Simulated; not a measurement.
## Charge state −1 of O_i (void) in GaN (P6_3mc)

One charge state (−1) of a interstitial in GaN (P6_3mc), run in a cell of 72 host atoms with 1 O put in.

Main program and level: unnamed code; plane-wave PAW DFT, r2SCAN; relaxation and single points of a defect supercell at fixed charge in a uniform background.

### 1. The structure

The cell holds 73 atoms: 36 Ga, 36 N and 1 O. Its edges and angles: a = 9.550 Å, b = 9.550 Å, c = 10.368 Å, α = 90.0°, β = 90.0°, γ = 120.0°. It derives from GaN (space group P6_3mc). Nearest the centre at fractional (0.667, 0.667, 0.094): O73 at 0.00 Å, N68 at 2.08 Å, Ga70 at 2.08 Å, N60 at 2.08 Å, Ga62 at 2.08 Å, N36 at 2.08 Å, Ga38 at 2.08 Å, N71 at 2.45 Å. The cell carries charge −1.

Coordinates:

```xyz
73
Lattice="9.5498 0.0000 0.0000 -4.7749 8.2704 0.0000 0.0000 0.0000 10.3677" Properties=species:S:1:pos:R:3 pbc="T T T"
Ga    1.5916    0.9189    2.5873
Ga    0.0000    1.8379    5.1792
N     1.5916    0.9189    4.5405
N     0.0000    1.8379    1.9486
Ga    1.5916    0.9189    7.7711
Ga    0.0000    1.8379   10.3630
N     1.5916    0.9189    9.7243
N     0.0000    1.8379    7.1324
Ga    0.0000    3.6757    2.5873
Ga   -1.5916    4.5947    5.1792
N     0.0000    3.6757    4.5405
N    -1.5916    4.5947    1.9486
Ga    0.0000    3.6757    7.7711
Ga   -1.5916    4.5947   10.3630
N     0.0000    3.6757    9.7243
N    -1.5916    4.5947    7.1324
Ga   -1.5916    6.4325    2.5873
Ga   -3.1833    7.3515    5.1792
N    -1.5916    6.4325    4.5405
N    -3.1833    7.3515    1.9486
Ga   -1.5916    6.4325    7.7711
Ga   -3.1833    7.3515   10.3630
N    -1.5916    6.4325    9.7243
N    -3.1833    7.3515    7.1324
Ga    4.7749    0.9189    2.5873
Ga    3.1833    1.8379    5.1792
N     4.7749    0.9189    4.5405
N     3.1833    1.8379    1.9486
Ga    4.7749    0.9189    7.7711
Ga    3.1833    1.8379   10.3630
N     4.7749    0.9189    9.7243
N     3.1833    1.8379    7.1324
Ga    3.1833    3.6757    2.5873
Ga    1.5916    4.5947    5.1792
N     3.1833    3.6757    4.5405
N     1.5916    4.5947    1.9486
Ga    3.1833    3.6757    7.7711
Ga    1.5916    4.5947   10.3630
N     3.1833    3.6757    9.7243
N     1.5916    4.5947    7.1324
Ga    1.5916    6.4325    2.5873
Ga    0.0000    7.3515    5.1792
N     1.5916    6.4325    4.5405
N     0.0000    7.3515    1.9486
Ga    1.5916    6.4325    7.7711
Ga    0.0000    7.3515   10.3630
N     1.5916    6.4325    9.7243
N     0.0000    7.3515    7.1324
Ga    7.9582    0.9189    2.5873
Ga    6.3665    1.8379    5.1792
N     7.9582    0.9189    4.5405
N     6.3665    1.8379    1.9486
Ga    7.9582    0.9189    7.7711
Ga    6.3665    1.8379   10.3630
N     7.9582    0.9189    9.7243
N     6.3665    1.8379    7.1324
Ga    6.3665    3.6757    2.5873
Ga    4.7749    4.5947    5.1792
N     6.3665    3.6757    4.5405
N     4.7749    4.5947    1.9486
Ga    6.3665    3.6757    7.7711
Ga    4.7749    4.5947   10.3630
N     6.3665    3.6757    9.7243
N     4.7749    4.5947    7.1324
Ga    4.7749    6.4325    2.5873
Ga    3.1833    7.3515    5.1792
N     4.7749    6.4325    4.5405
N     3.1833    7.3515    1.9486
Ga    4.7749    6.4325    7.7711
Ga    3.1833    7.3515   10.3630
N     4.7749    6.4325    9.7243
N     3.1833    7.3515    7.1324
O     3.1833    5.5136    0.9720
```

The host's dielectric constants go in as inputs: (5.83, 5.83, 6.02) for the electrons alone, (10.10, 10.10, 11.19) with the ions, computed on the host (DFPT, PBEsol, on the r2SCAN cell), and a cell off the functional's own equilibrium shifts the ionic part.

The cell's shortest repeat is 9.5 Å.

The total moment is held at 1 μB.

### 2. Relaxation, r2SCAN

Each atom starts 0.05 Å or so off its site in a random direction: a symmetric start keeps its symmetry, and would miss off-centre moves and Jahn–Teller distortions. Forces are taken at one point at (¼, ¼, ¼). The cell holds 1 electron more than the neutral one, with a uniform background that keeps it neutral on the whole. The electron count is odd, so at least one spin is unpaired; this run locks the moment at 1 μB.

The input, qm1_M1.relax/input.yaml:

```yaml
crystal:
  lattice:
    - [9.54981763, 0.0, 0.0]
    - [-4.77490882, 8.27038467, 0.0]
    - [0.0, 0.0, 10.36766323]
  atoms:
    - { symbol: Ga, position: [0.22222222, 0.11111111, 0.24955312] }
    - { symbol: Ga, position: [0.11111111, 0.22222222, 0.49955312] }
    - { symbol: "N", position: [0.22222222, 0.11111111, 0.43794688] }
    - { symbol: "N", position: [0.11111111, 0.22222222, 0.18794688] }
    - { symbol: Ga, position: [0.22222222, 0.11111111, 0.74955312] }
    - { symbol: Ga, position: [0.11111111, 0.22222222, 0.99955312] }
    - { symbol: "N", position: [0.22222222, 0.11111111, 0.93794688] }
    - { symbol: "N", position: [0.11111111, 0.22222222, 0.68794688] }
    - { symbol: Ga, position: [0.22222222, 0.44444444, 0.24955312] }
    - { symbol: Ga, position: [0.11111111, 0.55555556, 0.49955312] }
    - { symbol: "N", position: [0.22222222, 0.44444444, 0.43794688] }
    - { symbol: "N", position: [0.11111111, 0.55555556, 0.18794688] }
    - { symbol: Ga, position: [0.22222222, 0.44444444, 0.74955312] }
    - { symbol: Ga, position: [0.11111111, 0.55555556, 0.99955312] }
    - { symbol: "N", position: [0.22222222, 0.44444444, 0.93794688] }
    - { symbol: "N", position: [0.11111111, 0.55555556, 0.68794688] }
    - { symbol: Ga, position: [0.22222222, 0.77777778, 0.24955312] }
    - { symbol: Ga, position: [0.11111111, 0.88888889, 0.49955312] }
    - { symbol: "N", position: [0.22222222, 0.77777778, 0.43794688] }
    - { symbol: "N", position: [0.11111111, 0.88888889, 0.18794688] }
    - { symbol: Ga, position: [0.22222222, 0.77777778, 0.74955312] }
    - { symbol: Ga, position: [0.11111111, 0.88888889, 0.99955312] }
    - { symbol: "N", position: [0.22222222, 0.77777778, 0.93794688] }
    - { symbol: "N", position: [0.11111111, 0.88888889, 0.68794688] }
    - { symbol: Ga, position: [0.55555556, 0.11111111, 0.24955312] }
    - { symbol: Ga, position: [0.44444444, 0.22222222, 0.49955312] }
    - { symbol: "N", position: [0.55555556, 0.11111111, 0.43794688] }
    - { symbol: "N", position: [0.44444444, 0.22222222, 0.18794688] }
    - { symbol: Ga, position: [0.55555556, 0.11111111, 0.74955312] }
    - { symbol: Ga, position: [0.44444444, 0.22222222, 0.99955312] }
    - { symbol: "N", position: [0.55555556, 0.11111111, 0.93794688] }
    - { symbol: "N", position: [0.44444444, 0.22222222, 0.68794688] }
    - { symbol: Ga, position: [0.55555556, 0.44444444, 0.24955312] }
    - { symbol: Ga, position: [0.44444444, 0.55555556, 0.49955312] }
    - { symbol: "N", position: [0.55555556, 0.44444444, 0.43794688] }
    - { symbol: "N", position: [0.44444444, 0.55555556, 0.18794688] }
    - { symbol: Ga, position: [0.55555556, 0.44444444, 0.74955312] }
    - { symbol: Ga, position: [0.44444444, 0.55555556, 0.99955312] }
    - { symbol: "N", position: [0.55555556, 0.44444444, 0.93794688] }
    - { symbol: "N", position: [0.44444444, 0.55555556, 0.68794688] }
    - { symbol: Ga, position: [0.55555556, 0.77777778, 0.24955312] }
    - { symbol: Ga, position: [0.44444444, 0.88888889, 0.49955312] }
    - { symbol: "N", position: [0.55555556, 0.77777778, 0.43794688] }
    - { symbol: "N", position: [0.44444444, 0.88888889, 0.18794688] }
    - { symbol: Ga, position: [0.55555556, 0.77777778, 0.74955312] }
    - { symbol: Ga, position: [0.44444444, 0.88888889, 0.99955312] }
    - { symbol: "N", position: [0.55555556, 0.77777778, 0.93794688] }
    - { symbol: "N", position: [0.44444444, 0.88888889, 0.68794688] }
    - { symbol: Ga, position: [0.88888889, 0.11111111, 0.24955312] }
    - { symbol: Ga, position: [0.77777778, 0.22222222, 0.49955312] }
    - { symbol: "N", position: [0.88888889, 0.11111111, 0.43794688] }
    - { symbol: "N", position: [0.77777778, 0.22222222, 0.18794688] }
    - { symbol: Ga, position: [0.88888889, 0.11111111, 0.74955312] }
    - { symbol: Ga, position: [0.77777778, 0.22222222, 0.99955312] }
    - { symbol: "N", position: [0.88888889, 0.11111111, 0.93794688] }
    - { symbol: "N", position: [0.77777778, 0.22222222, 0.68794688] }
    - { symbol: Ga, position: [0.88888889, 0.44444444, 0.24955312] }
    - { symbol: Ga, position: [0.77777778, 0.55555556, 0.49955312] }
    - { symbol: "N", position: [0.88888889, 0.44444444, 0.43794688] }
    - { symbol: "N", position: [0.77777778, 0.55555556, 0.18794688] }
    - { symbol: Ga, position: [0.88888889, 0.44444444, 0.74955312] }
    - { symbol: Ga, position: [0.77777778, 0.55555556, 0.99955312] }
    - { symbol: "N", position: [0.88888889, 0.44444444, 0.93794688] }
    - { symbol: "N", position: [0.77777778, 0.55555556, 0.68794688] }
    - { symbol: Ga, position: [0.88888889, 0.77777778, 0.24955312] }
    - { symbol: Ga, position: [0.77777778, 0.88888889, 0.49955312] }
    - { symbol: "N", position: [0.88888889, 0.77777778, 0.43794688] }
    - { symbol: "N", position: [0.77777778, 0.88888889, 0.18794688] }
    - { symbol: Ga, position: [0.88888889, 0.77777778, 0.74955312] }
    - { symbol: Ga, position: [0.77777778, 0.88888889, 0.99955312] }
    - { symbol: "N", position: [0.88888889, 0.77777778, 0.93794688] }
    - { symbol: "N", position: [0.77777778, 0.88888889, 0.68794688] }
    - { symbol: O, position: [0.666667, 0.666667, 0.09375] }
  host:
    repeats: [3, 3, 2]
    atoms:
      - { symbol: Ga, position: [0.66666667, 0.33333333, 0.49910624] }
      - { symbol: Ga, position: [0.33333333, 0.66666667, 0.99910624] }
      - { symbol: "N", position: [0.66666667, 0.33333333, 0.87589376] }
      - { symbol: "N", position: [0.33333333, 0.66666667, 0.37589376] }
total_charge: -1
basis:
  ecutwfc: 500
  xc_grid: 2
hamiltonian:
  xc: r2scan
  pseudopotentials: { kind: paw, paw: { folder: soft_1 } }
kpoints:
  mp_grid: { grid: [1, 1, 1], shift: [0.25, 0.25, 0.25] }
magnetization:
  spin_polarized: true
  initial_magnetization: 1
  spin_locking: { lock_magnetization: hard }
scf:
  occupations: { method: fixed }
  max_iter: 100
output:
  forces: true
  charged_corrections:
    epsilon: [5.83, 5.83, 6.02]
    static_epsilon: [10.1, 10.1, 11.19]
    defect_position: [0.666667, 0.666667, 0.09375]
relax:
  f_tol: 0.02
  max_steps: 80
  random_displacement: { amplitude: 0.05, seed: 8391 }
checkpoint:
  write: "../qm1_M1.relax.run"
  compress: false
  write_wavefunctions: true
  write_every: 100000
```

Command:

```bash
$ dft run input.yaml --threads 4 --pin off --max-ram 15073MiB --backend cpu --events-out ev --progress --plain --runs-dir out
```

Numbers of over 12 decimals in the logs are rounded to 6 here.

Output:

```text
[... repeated set-up lines and file paths are left out, and long positions are rounded to six places ...]
Warning: This run holds its total moment fixed (magnetization.spin_locking.lock_magnetization: hard) and mixes its density by anderson or broyden (scf.mixing.algorithm, typed or taken by auto). [...]
Engine: dft, aarch64-unknown-linux-gnu
Pseudopotentials: kind: paw
Pseudopotential: Ga, paw, valence charge 13, recommended cutoff 500 eV (meta_gga), soft_1/Ga.paw
Pseudopotential: N, paw, valence charge 5, recommended cutoff 500 eV (meta_gga), soft_1/N.paw
Pseudopotential: O, paw, valence charge 6, recommended cutoff 500 eV (meta_gga), soft_1/O.paw
Functional definition: r2SCAN
  parameter k0 = 0.174
  parameter k1 = 0.065
  parameter a1 = 4.9479
  exchange = r2scan_x(k0 = k0, k1 = k1, a1 = a1)
  correlation = r2scan_c
Crystal: 73 atoms, lattice volume = 818.845 Å³
Basis set: ecut = 500 eV, 20899 PW (Γ), exchange–correlation on 144×144×160 points (8 copies of the dense FFT grid, shifted against one another)
Bands: 401, of which v1, the nominal top of the filled ones, is band 328 counted from 1 (327 counted from 0)
Symmetry: 1 space group operations
k-points: 1
Non-local potential: Ga, projectors of the file, l = 0: 2, l = 1: 2, l = 2: 3, l = 3: 1
Non-local potential: N, projectors of the file, l = 0: 2, l = 1: 2, l = 2: 1
Non-local potential: O, projectors of the file, l = 0: 2, l = 1: 2, l = 2: 1
PAW form: soft (Blöchl's): semilocal exchange-correlation on the pseudo side does not see the compensation charge
PAW frozen core: Ga, regenerated for the run's functional (the file was generated under x = pbe(κ = 0.804, μ = 0.219515), c = pbe(β = 0.066725))
PAW frozen core: N, regenerated for the run's functional (the file was generated under x = pbe(κ = 0.804, μ = 0.219515), c = pbe(β = 0.066725))
PAW frozen core: O, regenerated for the run's functional (the file was generated under x = pbe(κ = 0.804, μ = 0.219515), c = pbe(β = 0.066725))
PAW one-centre angular grid: Ga, 590 points (default); XC on 160 Gauss nodes
PAW one-centre angular grid: N, 302 points (default); XC on 160 Gauss nodes
PAW one-centre angular grid: O, 302 points (default); XC on 160 Gauss nodes
Initial density: superposition of atomic densities (chi_scale 0.1, normalization cell, long waves kept (reshape's long-wave potential 0.46 eV rms))
Starting moments: Σ|m| = 1 μB on 73 of 73 sites
Initial wavefunctions: pseudopotential atomic-orbital guess
Functional: x = r2scan, c = r2scan; τ floored in thin density (d = 2e-4 eV/Å³)
SCF iter   1: F=—  HF=-150916.474324 eV  |F-HF|=—  |Δ(HF+E_count)|=         —  Δρ=6.07e-2 (↑5.64e-2 ↓6.07e-2)  dr2=1.02e2  dr2_τ=2.71e0  dr2_m=3.16e-1  M=1.000 μB ∫|m|=1.020 μB  β_m=1.20  ethr=3.10e-3  ⟨swp⟩=4.0  Hψ=2130  notcnv=0  defer=138
preconditioner: auto → Resta (q_TF=auto, 2.629 Å⁻¹)  ε∞=4.5  [insulator: Δε(μ)=0.174 eV  Ē_g=17.712 eV  n_scr=236 (ndim 8)  ℏωp=33.2 eV  f_vac=0.000  ε∞_Penn≈4.5]
spin=Collinear: Resta preconditioning applied to the charge; magnetization (m = ρ↑ − ρ↓) channel mixes plain (no charge-response kernel on spin).
SCF iter   2: F=—  HF=-150901.898096 eV  |F-HF|=—  |Δ(HF+E_count)|=    1.46e1  Δρ=3.66e-2 (↑3.66e-2 ↓3.62e-2)  dr2=3.12e1  dr2_τ=2.17e-1  dr2_m=4.46e-2  M=1.000 μB ∫|m|=1.155 μB  β_m=1.20  ethr=3.10e-3  ⟨swp⟩=3.0  Hψ=1544  notcnv=0  defer=138  κ⁻¹=1.0e0(r=1)
SCF iter   3: F=—  HF=-150899.895234 eV  |F-HF|=—  |Δ(HF+E_count)|=    2.00e0  Δρ=2.07e-2 (↑2.04e-2 ↓2.07e-2)  dr2=8.38e0  dr2_τ=5.05e-2  dr2_m=4.80e-3  M=1.000 μB ∫|m|=1.217 μB  β_m=1.20  ethr=3.10e-3  ⟨swp⟩=2.5  Hψ=1545  notcnv=0  defer=138  κ⁻¹=1.4e-1(r=2)
SCF iter   4: F=—  HF=-150900.035949 eV  |F-HF|=—  |Δ(HF+E_count)|=   1.41e-1  Δρ=1.03e-2 (↑1.03e-2 ↓1.01e-2)  dr2=1.85e0  dr2_τ=1.83e-2  dr2_m=1.51e-3  M=1.000 μB ∫|m|=1.200 μB  β_m=1.20  ethr=1.28e-3  ⟨swp⟩=2.0  Hψ=1239  notcnv=0  defer=142  κ⁻¹=9.1e-3(r=3)
SCF iter   5: F=—  HF=-150899.998993 eV  |F-HF|=—  |Δ(HF+E_count)|=   3.70e-2  Δρ=2.92e-3 (↑2.88e-3 ↓2.92e-3)  dr2=1.95e-1  dr2_τ=2.16e-3  dr2_m=1.95e-3  M=1.000 μB ∫|m|=1.169 μB  β_m=1.20  ethr=2.83e-4  ⟨swp⟩=2.5  Hψ=1328  notcnv=0  defer=143  κ⁻¹=2.3e-3(r=4)
SCF iter   6: F=—  HF=-150900.024067 eV  |F-HF|=—  |Δ(HF+E_count)|=   2.51e-2  Δρ=1.86e-3 (↑1.72e-3 ↓1.86e-3)  dr2=4.91e-2  dr2_τ=3.80e-4  dr2_m=1.90e-4  M=1.000 μB ∫|m|=1.171 μB  β_m=1.20  ethr=2.98e-5  ⟨swp⟩=2.5  Hψ=1432  notcnv=0  defer=143  κ⁻¹=2.2e-4(r=5)
SCF iter   7: F=—  HF=-150900.055454 eV  |F-HF|=—  |Δ(HF+E_count)|=   3.14e-2  Δρ=1.01e-3 (↑1.01e-3 ↓9.34e-4)  dr2=1.34e-2  dr2_τ=9.47e-5  dr2_m=3.49e-4  M=1.000 μB ∫|m|=1.175 μB  β_m=1.20  ethr=7.49e-6  ⟨swp⟩=2.5  Hψ=1328  notcnv=0  defer=143  κ⁻¹=8.9e-5(r=6)
SCF iter   8: F=—  HF=-150900.062401 eV  |F-HF|=—  |Δ(HF+E_count)|=   6.95e-3  Δρ=4.32e-4 (↑2.54e-4 ↓4.32e-4)  dr2=1.74e-3  dr2_τ=1.50e-5  dr2_m=1.09e-4  M=1.000 μB ∫|m|=1.172 μB  β_m=1.20  ethr=2.05e-6  ⟨swp⟩=2.5  Hψ=1328  notcnv=0  defer=143  κ⁻¹=3.0e-5(r=7)
SCF iter   9: F=—  HF=-150900.063224 eV  |F-HF|=—  |Δ(HF+E_count)|=   8.22e-4  Δρ=3.70e-4 (↑2.24e-4 ↓3.70e-4)  dr2=1.15e-3  dr2_τ=6.88e-6  dr2_m=5.54e-5  M=1.000 μB ∫|m|=1.172 μB  β_m=1.20  ethr=2.66e-7  ⟨swp⟩=2.0  Hψ=1391  notcnv=0  defer=134  κ⁻¹=2.7e-6(r=8)
[...]
relax step  14: F+E_penalty+E_count = -150903.42161265 eV  Δ(F+E_penalty+E_count) = -1.565e-7 eV  max|allowed force component| = 1.366e-2 eV/Å  Δτ_max = 0.0000 Å  (3 SCF iters, accepted)
NSCF: frozen V_eff on 1 k-points
the band table was solved once a step of the walk had ended and its energy, with any forces and stress, was formed, with the checks that follow a solve (2981 applications of the Hamiltonian). They found nothing against the state; [...]
iter 1 solved again at ethr=7.77e-12 eV; its pass at ethr=3.10e-3 eV (dr2=5.09e-8 eV) is discarded
SCF iter   1: F=—  HF=-150903.421613 eV  |F-HF|=—  |Δ(HF+E_count)|=         —  Δρ=1.80e-6 (↑1.80e-6 ↓1.48e-6)  dr2=5.08e-8  dr2_τ=6.40e-10  dr2_m=1.16e-9  M=1.000 μB ∫|m|=1.193 μB  β_m=1.20  ethr=7.77e-12  ⟨swp⟩=1.0  Hψ=2232  notcnv=0
SCF iter   2: F=-150903.421613 eV  HF=-150903.421613 eV  |F-HF|=6.11e-9  |Δ(HF+E_count)|=   1.18e-8  Δρ=1.15e-6 (↑1.15e-6 ↓1.12e-6)  dr2=2.75e-8  dr2_τ=1.42e-10  dr2_m=6.40e-11  M=1.000 μB ∫|m|=1.193 μB  ethr=7.76e-12  ⟨swp⟩=2.5  Hψ=1792  notcnv=0
SCF 15 converged in 2 iterations: F = -150903.421613 eV  dr2 = 2.75e-8
NSCF: frozen V_eff on 1 k-points
the band table was solved once a step of the walk had ended and its energy, with any forces and stress, was formed, with the checks that follow a solve (2230 applications of the Hamiltonian). They found nothing against the state; [...]
SCF converged after 2 iterations
Stability not checked: this state was not tested for a lower state beside it, because the mixer in use, unlike msr1, does not test its closes by its own steps (another_mixer; see scf.mixing.algorithm and scf.lower_state_search)
Magnetization: 1.0000 μB (328.0000 up, 327.0000 down)
Absolute magnetization: 1.1944 μB (∫|ρ↑−ρ↓|, with the PAW one-centre terms)
Spin contamination: 0.0067 ħ² per cell (⟨S²⟩ above its minimum at these occupations)
Per-site moments (μB) at R_I (Å): [(-3.967725243804729e-5, 0.799728), (0.000127824, 0.796923), (0.000368121, 0.801743), [... 70 left out ...]
Free energy (F): -150903.421613 eV
Harris-Foulkes:  -150903.421613 eV  (|F-HF|=6.11e-9)
Internal energy: -150903.421613 eV  (E = F + TS)
E sigma→0 (E₀):  -150903.421613 eV
Fermi energy:    9.810640 (↑ 9.638056, ↓ 9.810640) eV
--- Per-component energies (eV) ---
  E_band       = -468.138057
  E_kinetic    = 8853.570891
  E_local      = -51165.396899  (includes V_loc(G=0)·N_el)
  E_nonlocal   = -1850.165572
  E_hartree    = 32452.747313
  E_xc         = -4255.878200
  E_vxc        = -5162.670203  (∫ρ·V_xc dr)
  E_paw        = -77262.390831  (= ΣΔE_a)
  E_vpaw       = -16330.985114  (= ΣTr[D̂ρ^β])
  E_aug_tail   = 0.001158  (compensation charges beyond the density's cutoff)
  E_vtau       = 282.012568  (kinetic-family band-sum trace: ∫τ·v_τ [+ j·A + Jᵃ·Aᵃ] dr)
  E_ewald      = -57651.302847
  E_core_change = -24.606626  (= ΣΔE_core)
  E_smearing   = -0.000000  (= −TS)
  E_closure    = 0.000000  (closes the sum)
  E_deformation_potential = -18.213907  (in the stress; not in F)
  Σ components = -150903.421613   (vs F -150903.421613, Δ=0.00e0)
--- Forces (eV/Å), atoms counted from 1 ---
  atom   1  Ga     0.00365735     0.00358267    -0.00185383
  atom   2  Ga    -0.00046864    -0.00041330    -0.00015200
  [... 33 atoms left out ...]
  atom  36  N      0.00398557     0.00187606     0.00674921
  [... 1 atom left out ...]
  atom  38  Ga     0.01065043     0.00279239    -0.00431620
  [... 2 atoms left out ...]
  atom  41  Ga    -0.00018388     0.00070840     0.00205261
  [... 18 atoms left out ...]
  atom  60  N     -0.00414785     0.00383728    -0.00174116
  [... 1 atom left out ...]
  atom  62  Ga    -0.01304657     0.00163610     0.00205471
  [... 2 atoms left out ...]
  atom  65  Ga    -0.00156643     0.00376389    -0.00428570
  [... 2 atoms left out ...]
  atom  68  N      0.00383606     0.00542141     0.00758533
  [... 1 atom left out ...]
  atom  70  Ga    -0.00316288    -0.01363859     0.00197220
  atom  71  N      0.00063078    -0.00070229    -0.00013613
  [... 1 atom left out ...]
  atom  73  O      0.00632306    -0.00825865    -0.00480031
  max |Σ_I F_I| component: 1.13e-3 eV/Å
--- Charged-cell corrections in eV (Makov–Payne, q = -1.000 e, ε = [10.100, 10.100, 11.190]) ---
  F (periodic)     = -150903.421613  (uncorrected; the corrections below are reported, never added to it)
  E_corr1          = +0.209877  (monopole, q²α_M/2ε̄L, of the cell on which ε is isotropic)
  F Makov-Payne    = -150903.211736  (F + E_corr1; no measured alignment; for a localised charge, not one spread in a band: unchecked)
  no potential alignment in this run, which stands beside a crystal: run the host's input off dft write-host-input, and read the two finished runs by dft place-levels (neither reads a slab, a wire or a sheet, whose cell leaves a vacuum)
--- Band table (eV) ---
  k-point 0 ↑: bands = ["-10.3848", "-7.0629", "-6.8812", "-6.8276", [... 393 left out ...] "18.7910", "18.9412", "19.0583", "19.2004"]
  k-point 0 ↓: bands = ["-9.4009", "-7.0539", "-6.8768", "-6.8106", [... 393 left out ...] "18.8086", "18.9498", "19.0761", "19.2112"]
--- Relaxed structure (14 steps of the walk, 11 accepted, 0 SCFs on fresh bases) ---
  F+E_penalty+E_count = -150903.42161265 eV   max|allowed force component| = 1.366e-2 eV/Å
  atoms:
    - { symbol: Ga, position: [0.222136, 0.110950, 0.248719] }
    - { symbol: Ga, position: [0.112568, 0.223528, 0.502519] }
    [... 33 atoms left out ...]
    - { symbol: N, position: [0.441442, 0.553878, 0.194353] }
    [... 1 atom left out ...]
    - { symbol: Ga, position: [0.455559, 0.561645, 0.997170] }
    [... 2 atoms left out ...]
    - { symbol: Ga, position: [0.559185, 0.780432, 0.249490] }
    [... 18 atoms left out ...]
    - { symbol: N, position: [0.785941, 0.547231, 0.197681] }
    [... 1 atom left out ...]
    - { symbol: Ga, position: [0.771821, 0.552159, 1.002840] }
    [... 2 atoms left out ...]
    - { symbol: Ga, position: [0.884539, 0.775231, 0.247118] }
    [... 2 atoms left out ...]
    - { symbol: N, position: [0.785601, 0.904383, 0.198018] }
    [... 1 atom left out ...]
    - { symbol: Ga, position: [0.771125, 0.886085, 1.002628] }
    - { symbol: N, position: [0.895698, 0.781477, 0.930262] }
    [... 1 atom left out ...]
    - { symbol: O, position: [0.672805, 0.670046, 0.066516] }
```

Run time: 20 min. Hardware: 4 threads of Arm Neoverse V1, shared host; peak memory 5 GiB; 77 min of CPU time.

(Part 1 of 2 ends here.)

[Logs are printed without paths, hosts, clocks, repeated set-up lines and the standing remarks that a program may print on its own settings, such as how far it seeks lower states.]

[Hosts, paths, dates, database ids (printed as entryN), source tags and the programs' standing remarks are cut or masked in the printed files.]

[A defect's name tells the site on which it was built; relaxed atoms can leave that site.]

[For some hosts the program warned that the k-mesh of the response run may be too coarse for force constants and the static dielectric constant; such warnings are not shown here.]
